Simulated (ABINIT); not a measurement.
BN (Qingsongite), treated twice.

```cif
data_structure
_symmetry_space_group_name_H-M 'P 1'
_symmetry_Int_Tables_number 1
_cell_length_a 2.5562
_cell_length_b 2.5562
_cell_length_c 2.5562
_cell_angle_alpha 60.000
_cell_angle_beta 60.000
_cell_angle_gamma 60.000
_cell_volume 11.81
loop_
_atom_site_label
_atom_site_type_symbol
_atom_site_fract_x
_atom_site_fract_y
_atom_site_fract_z
_atom_site_occupancy
B1 B 0.00000 0.00000 0.00000 1
N2 N 0.25000 0.25000 0.25000 1
```

The cell and positions come from the Crystallography Open Database and are kept as given unless a step says otherwise.

The first (ABINIT, G0W0 on LDA, norm-conserving files, 6×6×6 mesh, 41 bands, screening to 149.7 eV, Godby-Needs plasmon pole) moved the gap on the mesh from 4.42 eV to 6.11 eV.

What gap does the second give (ABINIT, G0W0 on LDA, norm-conserving files, 6×6×6 mesh, 63 bands, screening to 203.5 eV, Godby-Needs plasmon pole)?

6.16 eV, that is +0.05 eV from the first. More bands and a higher cutoff deepen the correlation part, unequally for the two edges.

In the G0W0 run levels were corrected at 3 k points alone, so a gap called «on the mesh» is the least over those, and an edge elsewhere would be missed.

The 6×6×6 mesh is coarse for this cell, which bears on the long-range parts of exchange and screening.

Wall times in the study that this comes from, which may hold more runs than are used here (ABINIT, LDA, BN, 2 atoms, cutoff 36 Ha), all on 4 MPI ranks of Arm Neoverse V1, shared host:

| run | k-mesh | bands | screening cutoff | frequencies | wall time |
| --- | --- | --- | --- | --- | --- |
| SCF | 10×10×10 | – | – | – | 4.8 s |
| states at fixed density | 6×6×6 | 311 | – | – | 5.8 s |
| screening | 6×6×6 | 41 | 5.5 Ha | plasmon pole | 8.2 s |
| G0W0 self-energy | 6×6×6 | 41 | 5.5 Ha | plasmon pole | 3 s |
| screening | 6×6×6 | 63 | 7.5 Ha | plasmon pole | 9.5 s |
| G0W0 self-energy | 6×6×6 | 63 | 7.5 Ha | plasmon pole | 3.6 s |

Each time is that of one step. Some steps read the files of earlier runs, which need not all be listed here.

[Paths, hosts, dates, memory and timing lines, banners, echoed tables and standing remarks are left out of the program output.]

[Logs are printed without paths, hosts, clocks, repeated set-up lines and the standing remarks that a program may print on its own settings, such as how far it seeks lower states.]

[Runs of the session that timed out or met a known fault of the program may be left out.]

[Hosts, paths, dates, database ids (printed as entryN), source tags and the programs' standing remarks are cut or masked in the printed files.]

[G0W0 gaps are taken among the corrected bands and points alone; a level outside them can change the order at an edge.]

[Where the unnamed code stands beside ABINIT at settings called matched, ABINIT's density can come from a denser mesh and the files from another edition; pairs whose starting gaps differed by over 0.03 eV were left out, so agreement reads better than it is.]
